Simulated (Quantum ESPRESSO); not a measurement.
# Collinear magnetic orders of BaCoS2 with Quantum ESPRESSO

Does BaCoS2 prefer parallel or opposed moments?

Method: PBEsol with U = 3.5 eV on Co d (ortho-atomic projectors); plane waves with GBRV 1.5 PBEsol potentials, no spin-orbit coupling, in Quantum ESPRESSO 7.5.

Most raw output is cut from this account.

### Step 1. The starting structure

Symmetry: Cmme, No. 67, orthorhombic system. The conventional cell has a = 6.441 Å, b = 6.493 Å, c = 8.941 Å, α = 90.00°, β = 90.00°, γ = 90.00°. Ba has 9 S at 3.12 to 3.54 Å and 1 Co at 3.53 Å nearest. Co has 5 S at 2.29 to 2.43 Å nearest. Nearest to S lie 1 Co at 2.29 Å and 5 Ba at 3.12 to 3.27 Å. Nearest to S lie 4 Co at 2.43 Å and 4 Ba at 3.54 Å. Farther neighbours and most contacts between anions are not listed.

Structure file:

```cif
data_structure
_symmetry_space_group_name_H-M 'Cmme'
_symmetry_Int_Tables_number 67
_cell_length_a 6.4413
_cell_length_b 6.4926
_cell_length_c 8.9406
_cell_angle_alpha 90.000
_cell_angle_beta 90.000
_cell_angle_gamma 90.000
_cell_volume 373.90
loop_
_atom_site_label
_atom_site_type_symbol
_atom_site_symmetry_multiplicity
_atom_site_Wyckoff_symbol
_atom_site_fract_x
_atom_site_fract_y
_atom_site_fract_z
_atom_site_occupancy
Ba1 Ba 4 g 0.50000 0.75000 0.19810 1
Co1 Co 4 g 0.50000 0.75000 0.59320 1
S1 S 4 g 0.50000 0.75000 0.84960 1
S2 S 4 b 0.75000 0.00000 0.50000 1
```

The cell comes from the Crystallography Open Database.

### Step 2. Start 1: ferro ++

The signs are those of the starting moments on the seeded atoms, the atoms that are given a moment.

pw.in

```
&CONTROL
  calculation = 'scf'
  prefix = 'pwscf'
  outdir = './tmp'
  pseudo_dir = './pseudo'
  disk_io = 'nowf'
/
&SYSTEM
  ibrav = 0
  celldm(1) = 8
  nat = 8
  ntyp = 3
  ecutwfc = 40
  ecutrho = 280
  nbnd = 54
  occupations = 'smearing'
  smearing = 'fd'
  degauss = 0.00367493
  nspin = 2
  starting_magnetization(1) = 0
  starting_magnetization(2) = 0.1765
  starting_magnetization(3) = 0
/
&ELECTRONS
  conv_thr = 1.6d-08
  electron_maxstep = 150
  mixing_beta = 0.3
/
ATOMIC_SPECIES
Ba    137.3270 ba_pbesol_v1.uspp.F.UPF
Co     58.9332 co_pbesol_v1.2.uspp.F.UPF
S      32.0600 s_pbesol_v1.4.uspp.F.UPF
CELL_PARAMETERS alat
   0.7607683054095   -0.7668272397966    0.0000000000000
   0.7607683054095    0.7668272397966    0.0000000000000
   0.0000000000000    0.0000000000000    2.1119106737286
ATOMIC_POSITIONS crystal
Ba      0.7500000000    0.2500000000    0.1981000000
Ba      0.2500000000    0.7500000000    0.8019000000
Co      0.7500000000    0.2500000000    0.5932000000
Co      0.2500000000    0.7500000000    0.4068000000
S       0.7500000000    0.2500000000    0.8496000000
S       0.2500000000    0.7500000000    0.1504000000
S       0.7500000000    0.7500000000    0.5000000000
S       0.2500000000    0.2500000000    0.5000000000
K_POINTS automatic
4 4 2 0 0 0
HUBBARD {ortho-atomic}
U Co-3d 3.5000
```

Started as:

```bash
OMP_NUM_THREADS=1 mpirun -n 4 pw.x -nk 4 -in pw.in > pw.out
```

Elapsed: 1.8 min, on 4 MPI ranks of Arm Neoverse V1, shared host; peak memory 1.2 GiB.

Spin moment in the atom's sphere by atom:

| atom | spin moment in the atom's sphere (μB) |
| --- | --- |
| Ba1 | 0.00 |
| Ba2 | 0.00 |
| Co3 | 2.43 |
| Co4 | 2.43 |
| S5 | 0.06 |
| S6 | 0.06 |
| S7 | 0.13 |
| S8 | 0.13 |

Numbers from this step:

- smearing term TS: 0.01106 eV
- magnetization: 5.75 μB
- absolute magnetization: 5.836 μB
- final state: ferromagnetic

### Step 3. Start 2: antiferro +−

Changes to pw.in since step 2:

```diff
@@ -11,6 +11,6 @@
   nat = 8
-  ntyp = 3
+  ntyp = 4
   ecutwfc = 40
   ecutrho = 280
-  nbnd = 54
+  nbnd = 51
   occupations = 'smearing'
@@ -21,3 +21,4 @@
   starting_magnetization(2) = 0.1765
-  starting_magnetization(3) = 0
+  starting_magnetization(3) = -0.1765
+  starting_magnetization(4) = 0
 /
@@ -30,3 +31,4 @@
 Ba    137.3270 ba_pbesol_v1.uspp.F.UPF
-Co     58.9332 co_pbesol_v1.2.uspp.F.UPF
+Co1    58.9332 co_pbesol_v1.2.uspp.F.UPF
+Co2    58.9332 co_pbesol_v1.2.uspp.F.UPF
 S      32.0600 s_pbesol_v1.4.uspp.F.UPF
@@ -39,4 +41,4 @@
 Ba      0.2500000000    0.7500000000    0.8019000000
-Co      0.7500000000    0.2500000000    0.5932000000
-Co      0.2500000000    0.7500000000    0.4068000000
+Co1     0.7500000000    0.2500000000    0.5932000000
+Co2     0.2500000000    0.7500000000    0.4068000000
 S       0.7500000000    0.2500000000    0.8496000000
@@ -48,2 +50,3 @@
 HUBBARD {ortho-atomic}
-U Co-3d 3.5000
+U Co1-3d 3.5000
+U Co2-3d 3.5000
```

Wall time 2.7 min (4 MPI ranks); peak memory 1.2 GiB; 11 min of CPU time.

Spin moment in the atom's sphere by atom:

| atom | spin moment in the atom's sphere (μB) |
| --- | --- |
| Ba1 | 0.00 |
| Ba2 | 0.00 |
| Co3 | 2.42 |
| Co4 | -2.42 |
| S5 | 0.05 |
| S6 | -0.05 |
| S7 | 0.00 |
| S8 | 0.00 |

Read from the output:

- smearing term TS: 0.02048 eV
- magnetization: 0 μB
- absolute magnetization: 5.519 μB
- final state: antiferromagnetic

### Step 4. The states side by side

An order is kept where moments of 0.15 μB or more survive with the typed signs; meshes match where a doubled cell samples the same k points as the first cell.

Orders:

| start | final state | typed order kept | energy over the lowest (meV a seeded atom) | largest site moment (μB) | net moment (μB a cell of the first run) | mesh matched | CPU time (s) |
| --- | --- | --- | --- | --- | --- | --- | --- |
| ferro ++ | ferromagnetic | yes | 13.58 | 2.433 | 5.75 | yes | 432.7 |
| antiferro +- | antiferromagnetic | yes | 0 | 2.421 | 0 | yes | 648.2 |

### Step 5. The lowest state again, with its states saved

Changes to pw.in since step 3:

```diff
@@ -5,3 +5,3 @@
   pseudo_dir = './pseudo'
-  disk_io = 'nowf'
+  disk_io = 'low'
 /
@@ -14,3 +14,3 @@
   ecutrho = 280
-  nbnd = 51
+  nbnd = 55
   occupations = 'smearing'
```

The job ended after 3 min (4 MPI ranks; peak memory 1.2 GiB; 12 min of CPU time).

This step gave:

| Property | Result |
| --- | --- |
| smearing term TS | 0.02050 eV |
| magnetization | 0 μB |
| absolute magnetization | 5.519 μB |
| final state | antiferromagnetic |
| largest moment | 2.421 μB |

### Step 6. Another way to count moments

projwfc.x projects the saved states on orthogonalised atomic orbitals of the pseudopotential files.

The job ended after 3.2 s (4 MPI ranks; peak memory 0.49 GiB).

| atom | moment in the sphere (μB) | Löwdin moment (μB) | Löwdin charge (e) |
| --- | --- | --- | --- |
| Ba1 | 0.003 | 0.017 | 9.959 |
| Ba2 | -0.003 | -0.017 | 9.959 |
| Co3 | 2.421 | 2.562 | 17.144 |
| Co4 | -2.420 | -2.562 | 17.145 |
| S5 | 0.053 | 0.089 | 5.999 |
| S6 | -0.053 | -0.089 | 5.999 |
| S7 | 0.000 | 0.000 | 5.804 |
| S8 | 0.000 | 0.000 | 5.804 |

### Step 7. Occupations of the corrected shells in the lowest state

Occupations of the Hubbard shells:

| block | type | shell | spin | electrons | occupation numbers |
| --- | --- | --- | --- | --- | --- |
| 3 | Co1 | 3d | up | 4.928 | 0.978 0.982 0.989 0.989 0.990 |
| 3 | Co1 | 3d | down | 2.443 | 0.116 0.150 0.252 0.948 0.977 |
| 4 | Co2 | 3d | up | 2.443 | 0.116 0.150 0.252 0.948 0.977 |
| 4 | Co2 | 3d | down | 4.928 | 0.978 0.982 0.989 0.989 0.990 |

### Step 8. Results

```json
{
  "lowest state found": "antiferromagnetic (from antiferro +-)",
  "largest site moment": "2.42 μB",
  "next state with moments": "ferromagnetic, 13.6 meV a seeded atom higher"
}
```

What this shows: The smearing terms TS of the orders run from 5.5 to 10 meV a seeded atom, so the differences would change at a smaller width: an order with a larger TS is lowered more by the smearing. The largest moment reads 2.42 μB in the sphere and 2.56 μB by Löwdin projection; a site moment hangs on how space is shared out. This is the lowest of 2 collinear or spinless starts, no proof of the ground state.

[Logs and program files are shortened in this print: banners, set-up blocks, solver, clock and traceback lines can be left out without a mark of their own.]

[Logs are printed without paths, hosts, clocks, repeated set-up lines and the standing remarks that a program may print on its own settings, such as how far it seeks lower states.]

[Hosts, paths, dates, database ids (printed as entryN), source tags and the programs' standing remarks are cut or masked in the printed files.]

[Where a cell is said to come from a database of computed structures, the database is the Materials Project.]
